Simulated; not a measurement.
# MnSb: which magnetic order is lowest

Wanted: the moments of MnSb and the energy of each order that was tried.

Main program and level: unnamed code; PBEsol; plane-wave spin-polarised DFT, collinear, default PAW files, self-consistent single point.

## Step 1: The starting structure

Symmetry: P6_3/mmc, No. 194, hexagonal system. The conventional cell has a = 4.140 Å, b = 4.140 Å, c = 5.790 Å, α = 90.00°, β = 90.00°, γ = 120.00°. Mn has 6 Sb at 2.79 Å and 2 Mn at 2.90 Å nearest. Nearest to Sb lie 6 Mn at 2.79 Å. Farther neighbours are not listed.

Coordinates:

```cif
data_structure
_symmetry_space_group_name_H-M 'P6_3/mmc'
_symmetry_Int_Tables_number 194
_cell_length_a 4.1400
_cell_length_b 4.1400
_cell_length_c 5.7900
_cell_angle_alpha 90.000
_cell_angle_beta 90.000
_cell_angle_gamma 120.000
_cell_volume 85.94
loop_
_atom_site_label
_atom_site_type_symbol
_atom_site_symmetry_multiplicity
_atom_site_Wyckoff_symbol
_atom_site_fract_x
_atom_site_fract_y
_atom_site_fract_z
_atom_site_occupancy
Mn1 Mn 2 a 0.00000 0.00000 0.00000 1
Sb1 Sb 2 c 0.33333 0.66667 0.25000 1
```

## Step 2: Run 1 (ferro ++)

A self-consistent run from these starting moments shows which magnetic state they lead to.

All moments start parallel, the simplest order.

File input.yaml:

```yaml
crystal:
  lattice:
    - [4.14, 0.0, 0.0]
    - [-2.07, 3.5853451717, 0.0]
    - [0.0, 0.0, 5.79]
  atoms:
    - { symbol: Mn, position: [0.0, 0.0, 0.0], spin: 3.5 }
    - { symbol: Mn, position: [0.0, 0.0, 0.5], spin: 3.5 }
    - { symbol: Sb, position: [0.3333333333, 0.6666666667, 0.25] }
    - { symbol: Sb, position: [0.6666666667, 0.3333333333, 0.75] }
magnetization:
  spin_polarized: true
kpoints:
  mp_grid: { grid: [12, 12, 8] }
hamiltonian:
  xc: pbesol
scf:
  occupations: { method: fermi_dirac, width: 0.1 }
  lower_state_search: "off"
checkpoint:
  write: ground.run
  compress: false
  write_wavefunctions: false
  write_every: 100000
```

On the command line:

```sh
dft run input.yaml --threads 4 --pin off --max-ram 8192MiB --backend cpu --events-out ev --progress --plain --runs-dir out
```

Numbers of over 12 decimals in the logs are rounded to 6 here.

What it wrote:

```text
Engine: dft, aarch64-unknown-linux-gnu
Pseudopotentials: kind: paw
Pseudopotential: Mn, paw, valence charge 15, recommended cutoff 420 eV (normal), Mn.paw
Pseudopotential: Sb, paw, valence charge 15, recommended cutoff 420 eV (normal), Sb.paw
Functional definition: PBEsol
  exchange = pbesol_x
  correlation = pbesol_c
Crystal: 4 atoms, lattice volume = 85.943 Å³
Basis set: ecut = 420 eV, 1651 PW (Γ)
Bands: 41, of which v1, the nominal top of the filled ones, is band 30 counted from 1 (29 counted from 0)
Symmetry: 24 space group operations
Space group: P63/mmc (ITA 194), of the structure as read, at distance tolerance 4.4e-5 Å
Magnetic group: BNS 194.263 (UNI 1493), of the structure as read, at distance tolerance 4.4e-5 Å
k-points: 95 of 1152
Non-local potential: Mn, projectors of the file, l = 0: 3, l = 1: 2, l = 2: 3, l = 3: 1
Non-local potential: Sb, projectors of the file, l = 0: 2, l = 1: 2, l = 2: 2, l = 3: 2
PAW form: soft (Blöchl's): semilocal exchange-correlation on the pseudo side does not see the compensation charge
PAW frozen core: Mn, regenerated for the run's functional, and the local potential with it (the file was generated under x = pbe(κ = 0.804, μ = 0.219515), c = pbe(β = 0.066725))
PAW frozen core: Sb, regenerated for the run's functional, and the local potential with it (the file was generated under x = pbe(κ = 0.804, μ = 0.219515), c = pbe(β = 0.066725))
PAW one-centre angular grid: Mn, 590 points (default); XC on 64 Gauss nodes
PAW one-centre angular grid: Sb, 590 points (default); XC on 64 Gauss nodes
Initial density: superposition of atomic densities (chi_scale 0.1, normalization cell)
Starting moments: Σ|m| = 7 μB on 2 of 4 sites
Initial wavefunctions: pseudopotential atomic-orbital guess
Functional: x = pbesol(κ = 0.804, μ = 0.123457), c = pbesol(β = 0.046)
SCF iter   1: F=—  HF=-20554.057358 eV  |F-HF|=—  |Δ(HF+E_count)|=         —  Δρ=3.81e-2 (↑3.15e-2 ↓3.81e-2)  dr2=5.56e0  dr2_m=8.25e-2  M=6.081 μB ∫|m|=6.786 μB  β_m=0.30  ethr=3.10e-3  ⟨swp⟩=7.2  Hψ=31401  notcnv=0  defer=14
preconditioner: auto → Kerker (q_TF=auto, 2.570 Å⁻¹)  [metal: Δε(μ)=0.006 eV  Ē_g=7.326 eV  σ=0.100 eV  W_gap=0.01  n_scr=22 (ndim 8)  ℏωp=19.6 eV  f_vac=0.000  D(μ)=3.00/eV (n_scr^D=22)]
spin=Collinear: Kerker preconditioning applied to the charge; magnetization (m = ρ↑ − ρ↓) channel mixes plain (no charge-response kernel on spin).
SCF iter   2: F=—  HF=-20553.507533 eV  |F-HF|=—  |Δ(HF+E_count)|=   5.50e-1  Δρ=1.36e-2 (↑1.17e-2 ↓1.36e-2)  dr2=5.22e-1  dr2_m=3.63e-2  M=6.450 μB ∫|m|=7.134 μB  β_m=0.30  ethr=3.10e-3  ⟨swp⟩=2.6  Hψ=12394  notcnv=0  defer=313
Mixer restart at iter 2: flushing history
spin-set hold released at iteration 2 (the charge has settled, or the pull on large starting moments outlasts its swing): the magnetisation degrees of freedom join the quasi-Newton model from the next iteration; the mixer history was flushed
SCF iter   3: F=—  HF=-20553.450255 eV  |F-HF|=—  |Δ(HF+E_count)|=   5.73e-2  Δρ=1.01e-2 (↑8.61e-3 ↓1.01e-2)  dr2=3.69e-1  dr2_m=2.29e-2  M=6.464 μB ∫|m|=7.180 μB  β_m=0.64  ethr=8.71e-4  ⟨swp⟩=2.1  Hψ=9445  notcnv=0  defer=295
SCF iter   4: F=—  HF=-20553.421630 eV  |F-HF|=—  |Δ(HF+E_count)|=   2.86e-2  Δρ=1.21e-2 (↑8.03e-3 ↓1.21e-2)  dr2=2.68e-1  dr2_m=5.95e-3  M=6.634 μB ∫|m|=7.395 μB  β_m=0.52  ethr=6.16e-4  ⟨swp⟩=2.3  Hψ=11319  notcnv=0  defer=295
SCF iter   5: F=—  HF=-20553.383652 eV  |F-HF|=—  |Δ(HF+E_count)|=   3.80e-2  Δρ=3.79e-3 (↑2.84e-3 ↓3.79e-3)  dr2=1.14e-2  dr2_m=6.98e-3  M=6.627 μB ∫|m|=7.430 μB  β_m=0.76  ethr=4.47e-4  ⟨swp⟩=2.1  Hψ=12159  notcnv=0  defer=268
SCF iter   6: F=—  HF=-20553.383658 eV  |F-HF|=—  |Δ(HF+E_count)|=   6.16e-6  Δρ=1.47e-3 (↑1.47e-3 ↓9.07e-4)  dr2=4.63e-3  dr2_m=7.99e-5  M=6.665 μB ∫|m|=7.486 μB  β_m=0.84  ethr=1.91e-5  ⟨swp⟩=2.0  Hψ=9611  notcnv=0  defer=265
SCF iter   7: F=—  HF=-20553.383312 eV  |F-HF|=—  |Δ(HF+E_count)|=   3.46e-4  Δρ=4.16e-4 (↑4.16e-4 ↓3.56e-4)  dr2=5.92e-4  dr2_m=2.46e-6  M=6.671 μB ∫|m|=7.492 μB  β_m=0.92  ethr=7.72e-6  ⟨swp⟩=1.3  Hψ=7622  notcnv=0  defer=265
SCF iter   8: F=—  HF=-20553.383277 eV  |F-HF|=—  |Δ(HF+E_count)|=   3.44e-5  Δρ=2.06e-4 (↑2.06e-4 ↓1.58e-4)  dr2=1.05e-4  dr2_m=7.18e-7  M=6.674 μB ∫|m|=7.495 μB  β_m=0.96  ethr=9.86e-7  ⟨swp⟩=2.0  Hψ=8902  notcnv=0  defer=265
SCF iter   9: F=—  HF=-20553.383271 eV  |F-HF|=—  |Δ(HF+E_count)|=   5.89e-6  Δρ=3.08e-5 (↑3.08e-5 ↓3.07e-5)  dr2=1.64e-6  dr2_m=5.34e-7  M=6.673 μB ∫|m|=7.494 μB  β_m=0.98  ethr=1.75e-7  ⟨swp⟩=1.9  Hψ=8566  notcnv=0  defer=265
SCF iter  10: F=—  HF=-20553.383275 eV  |F-HF|=—  |Δ(HF+E_count)|=   3.51e-6  Δρ=1.64e-5 (↑4.80e-6 ↓1.64e-5)  dr2=4.45e-7  dr2_m=5.26e-8  M=6.673 μB ∫|m|=7.494 μB  β_m=0.99  ethr=2.74e-9  ⟨swp⟩=2.0  Hψ=9869  notcnv=0  defer=265
SCF iter  11: F=-20553.383275 eV  HF=-20553.383275 eV  |F-HF|=1.90e-9  |Δ(HF+E_count)|=   3.17e-8  Δρ=1.58e-6 (↑9.94e-7 ↓1.58e-6)  dr2=6.15e-9  dr2_m=1.86e-10  M=6.673 μB ∫|m|=7.494 μB  ethr=1.67e-10  ⟨swp⟩=2.0  Hψ=19091  notcnv=0
SCF 1 converged in 11 iterations: F = -20553.383275 eV  dr2 = 6.15e-9
  greatest PAW one-centre occupation: 1.002 electrons in one spin orbital (limit 2), on the Mn atom at site 1 (counted from 0), in its partial waves of l = 1
SCF converged after 11 iterations
Magnetization: 6.6726 μB (33.3363 up, 26.6637 down)
Absolute magnetization: 7.5008 μB (∫|ρ↑−ρ↓|, with the PAW one-centre terms)
Spin contamination: 0.3161 ħ² per cell (⟨S²⟩ above its minimum at these occupations)
Per-site moments (μB) at R_I (Å): [(3.404073, 1.152674), (3.404073, 1.152674), (-0.119554, 1.152674), (-0.119554, 1.152674)]
Free energy (F): -20553.383275 eV
Harris-Foulkes:  -20553.383275 eV  (|F-HF|=1.90e-9)
Internal energy: -20553.306471 eV  (E = F + TS)
E sigma→0 (E₀):  -20553.344873 eV
Entropy (-TS):   -0.076803 eV (-19.201 meV/atom)
Fermi energy:    11.950088 eV
--- Per-component energies (eV) ---
  E_band       = -839.223264
  E_kinetic    = 1020.447921
  E_local      = -7402.574890  (includes V_loc(G=0)·N_el)
  E_nonlocal   = 1228.384922
  E_hartree    = 3197.647206
  E_xc         = -497.381595
  E_vxc        = -479.135631  (∫ρ·V_xc dr)
  E_paw        = -11551.157097  (= ΣΔE_a)
  E_vpaw       = -1601.637102  (= ΣTr[D̂ρ^β])
  E_aug_tail   = -0.000023  (compensation charges beyond the density's cutoff)
  E_ewald      = -6549.675930
  E_core_change = 1.003015  (= ΣΔE_core)
  E_smearing   = -0.076803  (= −TS)
  E_closure    = 0.000000  (closes the sum)
  Σ components = -20553.383275   (vs F -20553.383275, Δ=0.00e0)
```

The job ended after 7.4 s (4 threads of Arm Neoverse V2, shared host; peak memory 0.7 GiB; 28 s of CPU time).

Reading the cycles: dr2 is the Hartree energy of the density residual (eV), the measure of convergence; HF is the Harris–Foulkes estimate of the energy, which meets the free energy F at convergence.

Site moment by atom:

```tsv
atom	site moment (μB)
Mn1	3.40
Mn2	3.40
Sb3	-0.12
Sb4	-0.12
```

The run ends ferromagnetic, with moments up to 3.40 μB.

## Step 3: Start 2: antiferro q=(0,1/2,0) +−−+

Wavevectors q are in fractions of the reciprocal vectors of the first cell as typed.

Now an order with opposed moments, at the same cutoff and smearing.

The cell is doubled to 8 atoms to hold this order.

input.yaml, the sections that differ from step 2:

```yaml
crystal:
  lattice:
    - [4.14, 0.0, 0.0]
    - [-4.14, 7.1706903434, 0.0]
    - [0.0, 0.0, 5.79]
  atoms:
    - { symbol: Mn, position: [0.0, 0.0, 0.0], spin: 3.5 }
    - { symbol: Mn, position: [0.0, 0.5, 0.0], spin: -3.5 }
    - { symbol: Mn, position: [0.0, 0.0, 0.5], spin: -3.5 }
    - { symbol: Mn, position: [0.0, 0.5, 0.5], spin: 3.5 }
    - { symbol: Sb, position: [0.3333333333, 0.3333333334, 0.25] }
    - { symbol: Sb, position: [0.3333333333, 0.8333333333, 0.25] }
    - { symbol: Sb, position: [0.6666666667, 0.1666666666, 0.75] }
    - { symbol: Sb, position: [0.6666666667, 0.6666666666, 0.75] }
kpoints:
  mp_grid: { grid: [12, 6, 8] }
# magnetization, hamiltonian, scf, checkpoint: as in step 2
```

What it wrote:

```text
[...]
Crystal: 8 atoms, lattice volume = 171.886 Å³
Basis set: ecut = 420 eV, 3337 PW (Γ)
Bands: 81, of which v1, the nominal top of the filled ones, is band 60 counted from 1 (59 counted from 0)
Symmetry: 8 space group operations
[...]
k-points: 125 of 576
[...]
Starting moments: Σ|m| = 14 μB on 4 of 8 sites
Starting magnetic order: antiferromagnet; a translation exchanges its spin sublattices: spin-degenerate at every k-point
[...]
SCF iter   1: F=—  HF=-41107.580558 eV  |F-HF|=—  |Δ(HF+E_count)|=         —  Δρ=3.51e-2 (↑3.51e-2 ↓3.51e-2)  dr2=1.08e1  dr2_m=1.83e-1  M=0.000 μB ∫|m|=13.436 μB  β_m=0.30  ethr=3.10e-3  ⟨swp⟩=5.4  Hψ=37226  notcnv=0  defer=181
[...]
SCF iter  11: F=-41106.371429 eV  HF=-41106.371429 eV  |F-HF|=1.52e-9  |Δ(HF+E_count)|=   7.73e-8  Δρ=1.34e-6 (↑1.34e-6 ↓1.34e-6)  dr2=7.84e-9  dr2_m=6.92e-10  M=0.000 μB ∫|m|=14.668 μB  ethr=8.33e-11  ⟨swp⟩=1.8  Hψ=27331  notcnv=0
SCF 1 converged in 11 iterations: F = -41106.371429 eV  dr2 = 7.84e-9
[...]
SCF converged after 11 iterations
Magnetization: 0.0000 μB (60.0000 up, 60.0000 down)
Absolute magnetization: 14.6889 μB (∫|ρ↑−ρ↓|, with the PAW one-centre terms)
[...]
Per-site moments (μB) at R_I (Å): [(3.377044, 1.152674), (-3.377044, 1.152674), (-3.377044, 1.152674), (3.377044, 1.152674), (-5.4073509025379835e-17, 1.152674), (-1.0782790334461585e-16, 1.152674), (-1.634680420296528e-17, 1.152674), (8.803351405853285e-17, 1.152674)]
Free energy (F): -41106.371429 eV
[...]
Internal energy: -41106.177942 eV  (E = F + TS)
E sigma→0 (E₀):  -41106.274685 eV
Entropy (-TS):   -0.193487 eV (-24.186 meV/atom)
Fermi energy:    11.943295 eV
[...]
```

Wall time 25 s (4 threads); peak memory 2 GiB.

Site moment by atom:

```tsv
atom	site moment (μB)
Mn1	3.38
Mn2	-3.38
Mn3	-3.38
Mn4	3.38
Sb5	0.00
Sb6	0.00
Sb7	0.00
Sb8	0.00
```

The run ends antiferromagnetic, with moments up to 3.38 μB, 49.4 meV an atom above the first run in free energy.

## Step 4: Start 3: antiferro q=(0,0,1/2) +−+−

The density is converged from the given moments; the state reached depends on that start.

The cell is doubled to 8 atoms to hold this order.

This run holds the same structure in another cell (b 8.280 → 4.140 Å, c 5.790 → 11.580 Å).

input.yaml, the sections that differ from step 3:

```yaml
crystal:
  lattice:
    - [4.14, 0.0, 0.0]
    - [-2.07, 3.5853451717, 0.0]
    - [0.0, 0.0, 11.58]
  atoms:
    - { symbol: Mn, position: [0.0, 0.0, 0.0], spin: 3.5 }
    - { symbol: Mn, position: [0.0, 0.0, 0.5], spin: -3.5 }
    - { symbol: Mn, position: [0.0, 0.0, 0.25], spin: 3.5 }
    - { symbol: Mn, position: [0.0, 0.0, 0.75], spin: -3.5 }
    - { symbol: Sb, position: [0.3333333333, 0.6666666667, 0.125] }
    - { symbol: Sb, position: [0.3333333333, 0.6666666667, 0.625] }
    - { symbol: Sb, position: [0.6666666667, 0.3333333333, 0.375] }
    - { symbol: Sb, position: [0.6666666667, 0.3333333333, 0.875] }
kpoints:
  mp_grid: { grid: [12, 12, 4] }
# magnetization, hamiltonian, scf, checkpoint: as in step 3
```

What it wrote:

```text
[...]
Crystal: 8 atoms, lattice volume = 171.886 Å³
Basis set: ecut = 420 eV, 3339 PW (Γ)
Bands: 81, of which v1, the nominal top of the filled ones, is band 60 counted from 1 (59 counted from 0)
Symmetry: 12 space group operations
[...]
k-points: 57 of 576 (time reversal used)
[...]
Starting moments: Σ|m| = 14 μB on 4 of 8 sites
[...]
Per-site moments (μB) at R_I (Å): [(3.337241, 1.152674), (-3.337241, 1.152674), (3.337241, 1.152674), (-3.337241, 1.152674), (-0.115772, 1.152674), (0.115772, 1.152674), (4.766451759494103e-17, 1.152674), (5.589259068148563e-17, 1.152674)]
Free energy (F): -41106.600145 eV
[...]
Internal energy: -41106.412660 eV  (E = F + TS)
E sigma→0 (E₀):  -41106.506402 eV
Entropy (-TS):   -0.187485 eV (-23.436 meV/atom)
Fermi energy:    11.959137 eV
[...]
[key lines of the parts left out:]
SCF converged after 11 iterations
Magnetization: 0.0000 μB (60.0000 up, 60.0000 down)
```

It took 19 s on 4 threads; peak memory 1.2 GiB.

Site moment by atom:

```tsv
atom	site moment (μB)
Mn1	3.34
Mn2	-3.34
Mn3	3.34
Mn4	-3.34
Sb5	-0.12
Sb6	0.12
Sb7	0.00
Sb8	0.00
```

The run ends antiferromagnetic, with moments up to 3.34 μB, 20.8 meV an atom above the first run in free energy.

## Step 5: Run 4 (antiferro +−)

input.yaml, the sections that differ from step 4:

```yaml
crystal:
  lattice:
    - [4.14, 0.0, 0.0]
    - [-2.07, 3.5853451717, 0.0]
    - [0.0, 0.0, 5.79]
  atoms:
    - { symbol: Mn, position: [0.0, 0.0, 0.0], spin: 3.5 }
    - { symbol: Mn, position: [0.0, 0.0, 0.5], spin: -3.5 }
    - { symbol: Sb, position: [0.3333333333, 0.6666666667, 0.25] }
    - { symbol: Sb, position: [0.6666666667, 0.3333333333, 0.75] }
kpoints:
  mp_grid: { grid: [12, 12, 8] }
# magnetization, hamiltonian, scf, checkpoint: as in step 4
```

What it wrote:

```text
[...]
Crystal: 4 atoms, lattice volume = 85.943 Å³
Basis set: ecut = 420 eV, 1651 PW (Γ)
Bands: 41, of which v1, the nominal top of the filled ones, is band 30 counted from 1 (29 counted from 0)
Symmetry: 12 space group operations
[...]
k-points: 131 of 1152
[...]
Starting moments: Σ|m| = 7 μB on 2 of 4 sites
[...]
Absolute magnetization: 7.2154 μB (∫|ρ↑−ρ↓|, with the PAW one-centre terms)
[...]
Per-site moments (μB) at R_I (Å): [(3.337017, 1.152674), (-3.337018, 1.152674), (6.045175799104837e-7, 1.152674), (6.045175797485524e-7, 1.152674)]
Free energy (F): -20553.182045 eV
[...]
Internal energy: -20553.061482 eV  (E = F + TS)
E sigma→0 (E₀):  -20553.121763 eV
Entropy (-TS):   -0.120563 eV (-30.141 meV/atom)
Fermi energy:    11.915344 eV
[...]
[key lines of the parts left out:]
SCF converged after 13 iterations
Magnetization: -0.0000 μB (30.0000 up, 30.0000 down)
```

Wall time 13 s (4 threads); peak memory 0.85 GiB.

The run ends antiferromagnetic, with moments up to 3.34 μB, 50.3 meV an atom above the first run in free energy.

(Part 1 of 2 ends here.)

[Logs and program files are shortened in this print: banners, set-up blocks, solver, clock and traceback lines can be left out without a mark of their own.]

[Logs are printed without paths, hosts, clocks, repeated set-up lines and the standing remarks that a program may print on its own settings, such as how far it seeks lower states.]

[Hosts, paths, dates, database ids (printed as entryN), source tags and the programs' standing remarks are cut or masked in the printed files.]

[Where a cell is said to come from a database of computed structures, the database is the Materials Project.]
